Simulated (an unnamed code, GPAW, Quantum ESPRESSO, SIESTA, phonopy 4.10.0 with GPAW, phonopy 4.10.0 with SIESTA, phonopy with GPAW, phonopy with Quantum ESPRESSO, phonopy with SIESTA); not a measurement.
# Li2O (Fm-3m once relaxed): phonons from several programs, part 2 of 3

How far do programs and bases agree on the phonons of Li2O (Fm-3m once relaxed)?

Quantum ESPRESSO 7.5; DFT LDA, scalar-relativistic, plane waves, JTH PAW pseudopotentials (first level; the others are named where they enter).

So far, highest frequency (cm⁻¹): step 5 (from forces to phonons, Quantum ESPRESSO LDA (own cell)) 754.

**7. Forces on displaced supercells, GPAW LDA (own cell)**

Level of this step: DFT LDA, scalar-relativistic, plane waves, GPAW PAW setups (GPAW).

Input file forces.py:

```python
import os
import numpy as np
from ase.io import read, write
from gpaw import GPAW, PW, FermiDirac
from glob import glob
from ase.parallel import parprint, world

def calculator(label):
    return GPAW(mode=PW(650), xc='LDA', kpts={'size': (4, 4, 4), 'gamma': True}, occupations=FermiDirac(0.01),
                convergence={'forces': 1e-4, 'density': 1e-7}, maxiter=200, txt=label + '.txt')

forces = []
for name in sorted(glob('POSCAR-*')):
    atoms = read(name, format='vasp')
    atoms.calc = calculator(name.replace('POSCAR', 'disp'))
    forces.append(atoms.get_forces())
    parprint(name, 'energy', round(atoms.get_potential_energy(), 6), 'eV  largest force', round(float(abs(forces[-1]).max()), 5), 'eV/A', flush=True)
if world.rank == 0:
    np.save('forces.npy', np.array(forces))
```

Input file POSCAR:

```
Li O 
 1.0000000000000000
     1.6121000035282067    0.9307463876642751    2.6325482760961556
    -1.6121000035282054    0.9307463876642743    2.6325482760961552
     0.0000000000000000   -1.8614927253285463    2.6325482937738238
 Li  O  
   2   1
Direct
  0.2500000000000000  0.2500000000000000  0.2500000000000000
  0.7499999999999998  0.7500000000000000  0.7500000000000001
  0.0000000000000000 -0.0000000000000000 -0.0000000000000000
```

Input file displace.py:

```python
import phonopy
from phonopy.interface.calculator import read_crystal_structure, write_supercells_with_displacements

cell, info = read_crystal_structure('POSCAR', interface_mode='vasp')
ph = phonopy.Phonopy(cell, supercell_matrix=[2, 2, 2], primitive_matrix='P')
ph.generate_displacements(distance=0.02)
write_supercells_with_displacements('vasp', ph.supercell, ph.supercells_with_displacements)
ph.save('phonopy_disp.yaml')
print(len(ph.supercells_with_displacements), 'displaced supercells of', len(ph.supercell), 'atoms')
```

Launch:

```
$ python displace.py
$ mpirun -n 8 gpaw python forces.py
```

Output:

```text
POSCAR-001 energy -125.806008 eV  largest force 0.10202 eV/A
POSCAR-002 energy -125.805414 eV  largest force 0.15207 eV/A
```

Numbers from this step:

- net force left over, by displaced cell: 0, 1.00e-5 eV/Å

The largest force components lie between 0.10 and 0.15 eV/Å. The forces are taken at 650 eV, well under the cutoff of the relaxation, so they carry a larger basis error.

**8. Force constants by phonopy, GPAW LDA (own cell)**

Input file phonons.py:

```python
import numpy as np
import phonopy

ph = phonopy.load('phonopy_disp.yaml', produce_fc=False, is_nac=False)
f = np.load('forces.npy')
ph.forces = f - f.mean(axis=1, keepdims=True)
ph.produce_force_constants()
ph.symmetrize_force_constants()
ph.run_mesh([2, 2, 2], is_gamma_center=True)
for q, w, x in zip(ph.mesh.qpoints, ph.mesh.weights, ph.mesh.frequencies):
    print('q', np.round(q, 4), 'weight', w, 'THz', np.round(x, 3))
ph.run_mesh([15, 15, 15], is_gamma_center=True)
ph.run_thermal_properties(temperatures=[100, 300], cutoff_frequency=0.05)
for t, F, S, C in zip(*ph.thermal_properties.thermal_properties):
    print(f'T {t:.0f} K  F {F:.3f} kJ/mol  S {S:.3f} J/K/mol  Cv {C:.3f} J/K/mol')
```

Launch:

```
$ python phonons.py
```

Output:

```text
q [0. 0. 0.] weight 1 THz [-0.     0.     0.    14.196 14.196 14.196 16.541 16.541 16.541]
q [-0.5  0.   0. ] weight 4 THz [ 8.444  8.444 13.091 14.191 14.191 15.026 15.026 17.235 17.631]
q [-0.5 -0.5  0. ] weight 3 THz [ 7.841  9.079  9.079 11.376 11.376 14.477 18.246 18.246 22.479]
T 100 K  F 23.981 kJ/mol  S 3.223 J/K/mol  Cv 9.538 J/K/mol
T 300 K  F 20.321 kJ/mol  S 35.495 J/K/mol  Cv 51.370 J/K/mol
```

Numbers from this step:

```yaml
highest_optical_zone_centre_mode_no_lo_to_term: 551.8 cm⁻¹
lowest_optical_zone_centre_mode: 473.5 cm⁻¹
lowest_mode_on_the_q_mesh_acoustic_ones_at_the_zone_centre_apart: 261.6 cm⁻¹
```

No LO-TO term; unit eigenvectors of the mass-weighted matrix. Modes at Γ, with each element's share of the kinetic energy:

| mode | frequency (cm⁻¹) | symmetry | Li % | O % |
| --- | --- | --- | --- | --- |
| 1 | 0.0 | T1u | 46 | 54 |
| 2 | 0.0 | T1u | 46 | 54 |
| 3 | 0.0 | T1u | 46 | 54 |
| 4 | 473.5 | T1u | 54 | 46 |
| 5 | 473.5 | T1u | 54 | 46 |
| 6 | 473.5 | T1u | 54 | 46 |
| 7 | 551.8 | T2g | 100 | 0 |
| 8 | 551.8 | T2g | 100 | 0 |
| 9 | 551.8 | T2g | 100 | 0 |

Frequencies (cm⁻¹) at each irreducible wavevector; negative means imaginary. Frequencies by wavevector:

| q (fractions) | star | mode 1 | mode 2 | mode 3 | mode 4 | mode 5 | mode 6 | mode 7 | mode 8 | mode 9 |
| --- | --- | --- | --- | --- | --- | --- | --- | --- | --- | --- |
| 0 0 0 | 1 | 0 | 0 | 0 | 473.5 | 473.5 | 473.5 | 551.8 | 551.8 | 551.8 |
| -0.5 0 0 | 4 | 281.7 | 281.7 | 436.7 | 473.4 | 473.4 | 501.2 | 501.2 | 574.9 | 588.1 |
| -0.5 -0.5 0 | 3 | 261.6 | 302.8 | 302.8 | 379.5 | 379.5 | 482.9 | 608.6 | 608.6 | 749.8 |

Phonopy, no LO-TO term. The phonon branches at the labelled points (cm⁻¹):

| point | branch 1 | branch 2 | branch 3 | branch 4 | branch 5 | branch 6 | branch 7 | branch 8 | branch 9 |
| --- | --- | --- | --- | --- | --- | --- | --- | --- | --- |
| Γ | 0 | 0 | 0 | 474 | 474 | 474 | 552 | 552 | 552 |
| halfway | 174 | 174 | 366 | 433 | 448 | 448 | 582 | 582 | 614 |
| X | 262 | 303 | 303 | 380 | 380 | 483 | 609 | 609 | 750 |
| halfway | 263 | 312 | 327 | 374 | 393 | 476 | 603 | 609 | 740 |
| U | 268 | 338 | 359 | 381 | 422 | 461 | 587 | 607 | 714 |
| jump to K | 268 | 338 | 359 | 381 | 422 | 461 | 587 | 607 | 714 |
| halfway | 183 | 242 | 359 | 452 | 473 | 507 | 526 | 556 | 602 |
| Γ | 0 | 0 | 0 | 474 | 474 | 474 | 552 | 552 | 552 |
| halfway | 190 | 190 | 302 | 478 | 478 | 527 | 527 | 531 | 570 |
| L | 282 | 282 | 437 | 473 | 473 | 501 | 501 | 575 | 588 |
| halfway | 297 | 319 | 353 | 414 | 464 | 502 | 511 | 629 | 648 |
| W | 265 | 303 | 382 | 434 | 434 | 483 | 483 | 676 | 691 |
| halfway | 263 | 303 | 364 | 381 | 397 | 470 | 575 | 631 | 731 |
| X | 262 | 303 | 303 | 380 | 380 | 483 | 609 | 609 | 750 |

The phonon branches as a text plot (rows in cm⁻¹):

```
    734 |          *******                                   ****
    703 |         *       **                              ***
    672 |        *          **                         *****
    640 |       *             *                      ***    **
    609 |      * ************  **                  ***        ***
    578 |    ****        *** *** ***       **********        **
    547 |*****              *** ************ **             *
    515 |   *                  ** **      *************    *
    484 |*** *     ******    ** ********************   ****   ***
    453 |   ***** *      ***********              ******** ***
    422 |      * **      ******                 **** ********
    391 |       *  ******   ** *               *    *     *******
    359 |      * *      ****    *             *      *****    *
    328 |     *   *    ***  **   *           *       ***       *
    297 |          *****      *             *    ****************
    266 |    *    ***********  *  *        *   **       *********
    234 |        *           ** *             *
    203 |   *   *              * * *      * **
    172 |      *                * *      * *
    141 |  *  *                  * **     *
    109 |    *                    *     **
     78 | * *                      **** *
     47 |  *                        ***
     16 |**                          ***
         Γ           X  U|K            Γ         L        W     X
```

The phonon density of states has structure finer than the step of the table below, so its rows give means over 25 cm⁻¹, whole bins alone (the curve runs from -10 to 781 cm⁻¹). Peaks (cm⁻¹: height): Li 268.6: 0.0179, 308.3: 0.0126, 462.5: 0.0173, 601.8: 0.0227; O 288.4: 0.00914, 422.7: 0.018, 457.6: 0.0248.

Phonopy on the run's constants, 21x21x21 mesh, Gaussian sigma 5.6 cm-1. The phonon density of states by wavenumber; means over each step; values in 1/cm⁻¹/cell:

| wavenumber (cm⁻¹) | Li | O |
| --- | --- | --- |
| 25 | 3.3e-5 | 3.7e-5 |
| 50 | 1.1e-4 | 1.3e-4 |
| 75 | 2.7e-4 | 3.1e-4 |
| 100 | 5.1e-4 | 5.7e-4 |
| 125 | 8.3e-4 | 9.2e-4 |
| 150 | 0.00119 | 0.00127 |
| 175 | 0.00177 | 0.00187 |
| 200 | 0.00247 | 0.00252 |
| 225 | 0.00359 | 0.00348 |
| 250 | 0.00672 | 0.00490 |
| 275 | 0.0143 | 0.00753 |
| 300 | 0.0111 | 0.00769 |
| 325 | 0.00874 | 0.00558 |
| 350 | 0.00619 | 0.00559 |
| 375 | 0.00702 | 0.00759 |
| 400 | 0.00780 | 0.0103 |
| 425 | 0.0114 | 0.0157 |
| 450 | 0.0147 | 0.0194 |
| 475 | 0.0146 | 0.0139 |
| 500 | 0.0141 | 0.00427 |
| 525 | 0.0147 | 0.00186 |
| 550 | 0.0160 | 0.00121 |
| 575 | 0.0186 | 0.00152 |
| 600 | 0.0217 | 9.4e-4 |
| 625 | 0.0149 | 4.5e-4 |
| 650 | 0.00990 | 2.5e-4 |
| 675 | 0.00716 | 1.3e-4 |
| 700 | 0.00545 | 6.3e-5 |
| 725 | 0.00329 | 1.9e-5 |
| 750 | 8.0e-4 | 7.2e-7 |

The highest mode goes from 754 cm⁻¹ in the first level to 750 cm⁻¹, in a cell 3.4 % larger, which alone would push it that way.

**9. Side by side: Quantum ESPRESSO LDA JTH PAW 50 (own cell) and GPAW LDA 650 (own cell)**

Modes are matched by rank at each shared wavevector, so modes of unlike symmetry can be paired where their order differs.

Worked out from the results:

| Item | Value |
| --- | --- |
| root-mean-square difference | 7.1 cm⁻¹ |
| largest difference | 9.49 cm⁻¹ |
| root-mean-square difference on the path | 6.5 cm⁻¹ |
| largest difference on the path | 9.5 cm⁻¹ |

The 12 of 24 modes that differ most. Frequencies side by side:

| q (reciprocal lattice) | mode | Quantum ESPRESSO LDA JTH PAW 50 (own cell) (cm⁻¹) | GPAW LDA 650 (own cell) (cm⁻¹) |
| --- | --- | --- | --- |
| 0 0 0 | 4 | 481.2 | 473.5 |
| 0 0 0 | 5 | 481.2 | 473.5 |
| 0 0 0 | 7 | 560.8 | 551.8 |
| 0 0 0 | 8 | 560.8 | 551.8 |
| 0 0 0 | 9 | 560.8 | 551.8 |
| -0.5 0 0 | 4 | 481.5 | 473.4 |
| -0.5 0 0 | 5 | 481.5 | 473.4 |
| -0.5 0 0 | 6 | 509 | 501.2 |
| -0.5 0 0 | 7 | 509 | 501.2 |
| -0.5 0 0 | 8 | 584.4 | 574.9 |
| -0.5 -0.5 0 | 7 | 618 | 608.6 |
| -0.5 -0.5 0 | 8 | 618 | 608.6 |

Lines: Quantum ESPRESSO LDA JTH PAW 50 (own cell). Phonon branches along the path, in cm⁻¹:

| point | branch 1 | branch 2 | branch 3 | branch 4 | branch 5 | branch 6 | branch 7 | branch 8 | branch 9 |
| --- | --- | --- | --- | --- | --- | --- | --- | --- | --- |
| Γ | 0 | 0 | 0 | 481 | 481 | 481 | 561 | 561 | 561 |
| halfway | 177 | 177 | 369 | 440 | 456 | 456 | 592 | 592 | 620 |
| X | 265 | 308 | 308 | 385 | 385 | 486 | 618 | 618 | 754 |
| halfway | 268 | 318 | 332 | 380 | 399 | 480 | 612 | 618 | 745 |
| U | 273 | 344 | 365 | 387 | 427 | 466 | 595 | 615 | 720 |
| K | 273 | 344 | 365 | 387 | 427 | 466 | 595 | 615 | 720 |
| halfway | 186 | 246 | 361 | 460 | 482 | 514 | 534 | 564 | 610 |
| Γ | 0 | 0 | 0 | 481 | 481 | 481 | 561 | 561 | 561 |
| halfway | 193 | 193 | 303 | 485 | 485 | 536 | 536 | 539 | 578 |
| L | 287 | 287 | 440 | 482 | 482 | 509 | 509 | 584 | 593 |
| halfway | 303 | 324 | 359 | 420 | 469 | 510 | 519 | 637 | 654 |
| W | 272 | 307 | 388 | 439 | 439 | 490 | 490 | 683 | 697 |
| halfway | 268 | 308 | 370 | 387 | 402 | 474 | 584 | 640 | 736 |
| X | 265 | 308 | 308 | 385 | 385 | 486 | 618 | 618 | 754 |

The same for GPAW LDA 650 (own cell):

| point | branch 1 | branch 2 | branch 3 | branch 4 | branch 5 | branch 6 | branch 7 | branch 8 | branch 9 |
| --- | --- | --- | --- | --- | --- | --- | --- | --- | --- |
| Γ | 0 | 0 | 0 | 474 | 474 | 474 | 552 | 552 | 552 |
| X | 262 | 303 | 303 | 380 | 380 | 483 | 609 | 609 | 750 |
| U | 268 | 338 | 359 | 381 | 422 | 461 | 587 | 607 | 714 |
| K | 268 | 338 | 359 | 381 | 422 | 461 | 587 | 607 | 714 |
| Γ | 0 | 0 | 0 | 474 | 474 | 474 | 552 | 552 | 552 |
| L | 282 | 282 | 437 | 473 | 473 | 501 | 501 | 575 | 588 |
| W | 265 | 303 | 382 | 434 | 434 | 483 | 483 | 676 | 691 |
| X | 262 | 303 | 303 | 380 | 380 | 483 | 609 | 609 | 750 |

The first set of phonon branches as a text plot (rows in cm⁻¹):

```
    738 |          *******                                   ****
    707 |         *       **                             ****
    675 |        *          **                         ******
    644 |       *             *                      **      **
    613 |      *************** **                  ***         **
    581 |   ****          *** ** ****    ***********         **
    550 |*** *               ** ***************             *
    518 |   **                 *****      ** ***********   *
    487 |**** *    ******    ** * *******************  *****  ***
    456 |    **** *      **********                ******* ***
    424 |        **      *** **                 **** ********
    393 |       *  ******   ** *               *    *     *******
    361 |      * *      ****    *             *      *****    *
    330 |     *   *   ****  **   *           *       ****      *
    298 |          ****       *             *    ****************
    267 |    *    ************ *  *        *   **        ********
    236 |        *            * *             *
    204 |   *   *              * * *      * **
    173 |      *                * *      * *
    141 |  *  *                  ****     *
    110 |    *                     *    **
     79 | * *                       *** *
     47 |  *                         **
     16 |**                            *
         Γ           X   K             Γ         L        W     X
```

Differences on the mesh leave out the acoustic modes at Γ and count each listed wavevector once.

The largest difference on the solved modes is 9.5 cm⁻¹, 1.3 % of the first level's highest frequency, between 584 and 575 cm⁻¹ as paired by rank.

**10. Relaxing the cell, SIESTA LDA DZ**

A level has its own equilibrium cell, which is sought here; levels that aren't relaxed below take the first one's cell. Strictly confined atomic orbitals (DZ) keep the basis small; forces then carry an error of the basis and a ripple from the real-space grid.

This step: DFT LDA, numerical atomic orbitals (DZ), PseudoDojo norm-conserving pseudopotentials converted to PSML (SIESTA 5.4.2).

Input file relax.py:

```python
import os
import numpy as np
from ase.io import read, write
from ase.units import Rydberg
from ase.calculators.siesta import Siesta
from ase.calculators.siesta.parameters import Species
from ase.constraints import FixSymmetry
from ase.optimize import BFGS
from ase.filters import FrechetCellFilter

def calculator(label):
    return Siesta(label='siesta', directory=label, command='mpirun -n 8 siesta < PREFIX.fdf > PREFIX.out', xc='PW92', basis_set='DZ',
                  energy_shift=0.002 * Rydberg, mesh_cutoff=800 * Rydberg, spin='non-polarized', pseudo_path=os.path.abspath('pseudo'), symlink_pseudos=True,
                  species=[Species(symbol=e, basis_set='DZ', pseudopotential=e + '.psml') for e in ['Li', 'O']],
                  fdf_arguments={'kgrid.MonkhorstPack': ['8 0 0 0.0', '0 8 0 0.0', '0 0 8 0.0'], 'SCF.DM.Tolerance': 1e-6, 'MaxSCFIterations': 200, 'SCF.MustConverge': True,
                                 'ElectronicTemperature': '0.01 eV', 'SCF.Mixer.Weight': 0.2, 'SCF.Mixer.History': 8, 'Diag.ParallelOverK': True, 'PAO.Polarization.NonPerturbative': True,
                                 'Grid.CellSampling': ['0.5 0.5 0.0', '0.5 0.0 0.5', '0.0 0.5 0.5']})

atoms = read('POSCAR')
atoms.set_constraint(FixSymmetry(atoms, symprec=1e-3))
atoms.calc = calculator('relax')
opt = BFGS(FrechetCellFilter(atoms), trajectory='relax.traj')
if not opt.run(fmax=0.002, steps=80):
    raise RuntimeError('relaxation not converged')
print('cell', atoms.cell.cellpar().round(4), 'volume per atom', round(atoms.get_volume() / len(atoms), 4))
```

Input file POSCAR:

```
Li O 
 1.0000000000000000
     1.5940366326606474    0.9203174789647484    2.6030509208819281
    -1.5940366326606474    0.9203174789647486    2.6030509208819281
     0.0000000000000000   -1.8406349579294967    2.6030509208819281
 Li  O  
   2   1
Direct
  0.2499999999999999  0.2500000000000000  0.2500000000000000
  0.7499999999999998  0.7499999999999998  0.7500000000000002
  0.0000000000000000 -0.0000000000000000 -0.0000000000000000
```

Launch:

```
$ python relax.py
```

Output:

```text
[clock times left out]
Step          Energy          fmax
BFGS:    0     -839.157029        0.024329
BFGS:    1     -839.157054        0.022801
BFGS:    2     -839.157228        0.000450
cell [ 3.194  3.194  3.194 60.    60.    60.   ] volume per atom 7.6798
```

Step by step:

| step | energy less that of the first step (eV) | largest force (eV/Å) | volume (Å³) |
| --- | --- | --- | --- |
| 1 | 0.0000 | 0.0006 | 22.91 |
| 2 | 0.0000 | 0.0006 | 22.92 |
| 3 | -0.0002 | 0.0005 | 23.04 |

| conventional cell, symmetrised | before | after | change |
| --- | --- | --- | --- |
| a (Å) | 4.509 | 4.517 | +0.2 % |
| b (Å) | 4.509 | 4.517 | +0.2 % |
| c (Å) | 4.509 | 4.517 | +0.2 % |
| volume (Å³/atom) | 7.64 | 7.68 | +0.6 % |

The relaxed structure:

```cif
data_structure
_symmetry_space_group_name_H-M 'P 1'
_symmetry_Int_Tables_number 1
_cell_length_a 3.1940
_cell_length_b 3.1940
_cell_length_c 3.1940
_cell_angle_alpha 60.000
_cell_angle_beta 60.000
_cell_angle_gamma 60.000
_cell_volume 23.04
loop_
_atom_site_label
_atom_site_type_symbol
_atom_site_fract_x
_atom_site_fract_y
_atom_site_fract_z
_atom_site_occupancy
Li1 Li 0.25000 0.25000 0.25000 1
Li2 Li 0.75000 0.75000 0.75000 1
O3 O 0.00000 0.00000 0.00000 1
```

Numbers from this step:

```yaml
volume_per_atom: 7.680 Å³
```

Its volume is 0.6 % above that of the first level.

**11. Forces on displaced supercells, SIESTA LDA DZ (own cell)**

Input file forces.py:

```python
import os
import numpy as np
from ase.io import read, write
from ase.units import Rydberg
from ase.calculators.siesta import Siesta
from ase.calculators.siesta.parameters import Species
from glob import glob

def calculator(label):
    return Siesta(label='siesta', directory=label, command='mpirun -n 8 siesta < PREFIX.fdf > PREFIX.out', xc='PW92', basis_set='DZ',
                  energy_shift=0.002 * Rydberg, mesh_cutoff=800 * Rydberg, spin='non-polarized', pseudo_path=os.path.abspath('pseudo'), symlink_pseudos=True,
                  species=[Species(symbol=e, basis_set='DZ', pseudopotential=e + '.psml') for e in ['Li', 'O']],
                  fdf_arguments={'kgrid.MonkhorstPack': ['4 0 0 0.0', '0 4 0 0.0', '0 0 4 0.0'], 'SCF.DM.Tolerance': 1e-6, 'MaxSCFIterations': 200, 'SCF.MustConverge': True,
                                 'ElectronicTemperature': '0.01 eV', 'SCF.Mixer.Weight': 0.2, 'SCF.Mixer.History': 8, 'Diag.ParallelOverK': True, 'PAO.Polarization.NonPerturbative': True,
                                 'Grid.CellSampling': ['0.5 0.5 0.0', '0.5 0.0 0.5', '0.0 0.5 0.5']})

forces = []
for name in sorted(glob('POSCAR-*')):
    atoms = read(name, format='vasp')
    atoms.calc = calculator(name.replace('POSCAR', 'disp'))
    forces.append(atoms.get_forces())
    print(name, 'energy', round(atoms.get_potential_energy(), 6), 'eV  largest force', round(float(abs(forces[-1]).max()), 5), 'eV/A', flush=True)
np.save('forces.npy', np.array(forces))
```

Input file POSCAR:

```
Li O 
 1.0000000000000000
     1.5969795853155020    0.9220165934722417    2.6078567424429706
    -1.5969795853155020    0.9220165934722417    2.6078567424429706
     0.0000000000000000   -1.8440331869444839    2.6078567424429706
 Li  O  
   2   1
Direct
  0.2500000000000000  0.2499999999999999  0.2500000000000000
  0.7500000000000002  0.7499999999999997  0.7500000000000000
  0.0000000000000000 -0.0000000000000000 -0.0000000000000000
```

displace.py is that of step 7.

Launch:

```
$ python displace.py
$ python forces.py
```

Output:

```text
POSCAR-001 energy -6713.256086 eV  largest force 0.13162 eV/A
POSCAR-002 energy -6713.255528 eV  largest force 0.17944 eV/A
```

Numbers from this step:

* net force left over, by displaced cell: 0.0012, 6.50e-4 eV/Å

The largest force components lie between 0.13 and 0.18 eV/Å.

**12. From forces to phonons, SIESTA LDA DZ (own cell)**

phonons.py is that of step 8.

Launch:

```
$ python phonons.py
```

Output:

```text
q [0. 0. 0.] weight 1 THz [-0.     0.     0.    15.615 15.615 15.615 19.099 19.099 19.099]
q [-0.5  0.   0. ] weight 4 THz [ 9.043  9.043 13.99  15.67  15.67  17.254 17.254 19.102 21.377]
q [-0.5 -0.5  0. ] weight 3 THz [ 7.634  9.501  9.501 12.188 12.188 15.462 21.645 21.645 24.727]
T 100 K  F 26.700 kJ/mol  S 3.084 J/K/mol  Cv 8.310 J/K/mol
T 300 K  F 23.456 kJ/mol  S 31.612 J/K/mol  Cv 47.394 J/K/mol
```

Numbers from this step:

```yaml
highest_optical_zone_centre_mode_no_lo_to_term: 637.1 cm⁻¹
lowest_optical_zone_centre_mode: 520.9 cm⁻¹
lowest_mode_on_the_q_mesh_acoustic_ones_at_the_zone_centre_apart: 254.6 cm⁻¹
```

No LO-TO term; unit eigenvectors of the mass-weighted matrix. The modes at Γ (shares of kinetic energy by element, %):

| mode | frequency (cm⁻¹) | symmetry | Li % | O % |
| --- | --- | --- | --- | --- |
| 1 | 0.0 | T1u | 46 | 54 |
| 2 | 0.0 | T1u | 46 | 54 |
| 3 | 0.0 | T1u | 46 | 54 |
| 4 | 520.9 | T1u | 54 | 46 |
| 5 | 520.9 | T1u | 54 | 46 |
| 6 | 520.9 | T1u | 54 | 46 |
| 7 | 637.1 | T2g | 100 | 0 |
| 8 | 637.1 | T2g | 100 | 0 |
| 9 | 637.1 | T2g | 100 | 0 |

Displacements in mode 5 (520.9 cm⁻¹), the largest set to 1:
```
Li1 -0.29  0.49 -1.00
Li2 -0.29  0.49 -1.00
O3   0.25 -0.43  0.87
```

Displacements in mode 9 (637.1 cm⁻¹), the largest set to 1:
```
Li1 -0.02 -1.00  0.48
Li2  0.02  1.00 -0.48
O3   0.00  0.00  0.00
```

Frequencies (cm⁻¹) at each irreducible wavevector; negative means imaginary. Frequencies by wavevector:

| q (fractions) | star | mode 1 | mode 2 | mode 3 | mode 4 | mode 5 | mode 6 | mode 7 | mode 8 | mode 9 |
| --- | --- | --- | --- | --- | --- | --- | --- | --- | --- | --- |
| 0 0 0 | 1 | 0 | 0 | 0 | 520.9 | 520.9 | 520.9 | 637.1 | 637.1 | 637.1 |
| -0.5 0 0 | 4 | 301.6 | 301.6 | 466.6 | 522.7 | 522.7 | 575.5 | 575.5 | 637.2 | 713.1 |
| -0.5 -0.5 0 | 3 | 254.6 | 316.9 | 316.9 | 406.5 | 406.5 | 515.8 | 722 | 722 | 824.8 |

The highest mode goes from 754 cm⁻¹ in the first level to 825 cm⁻¹, in a cell 0.6 % larger, far more than the cell should explain.

[end of part 2 of 3]

[Host names and launcher messages were left out of these logs when they were recorded.]

[Logs are printed without paths, hosts, clocks, repeated set-up lines and the standing remarks that a program may print on its own settings, such as how far it seeks lower states.]

[Hosts, paths, dates, database ids (printed as entryN), source tags and the programs' standing remarks are cut or masked in the printed files.]
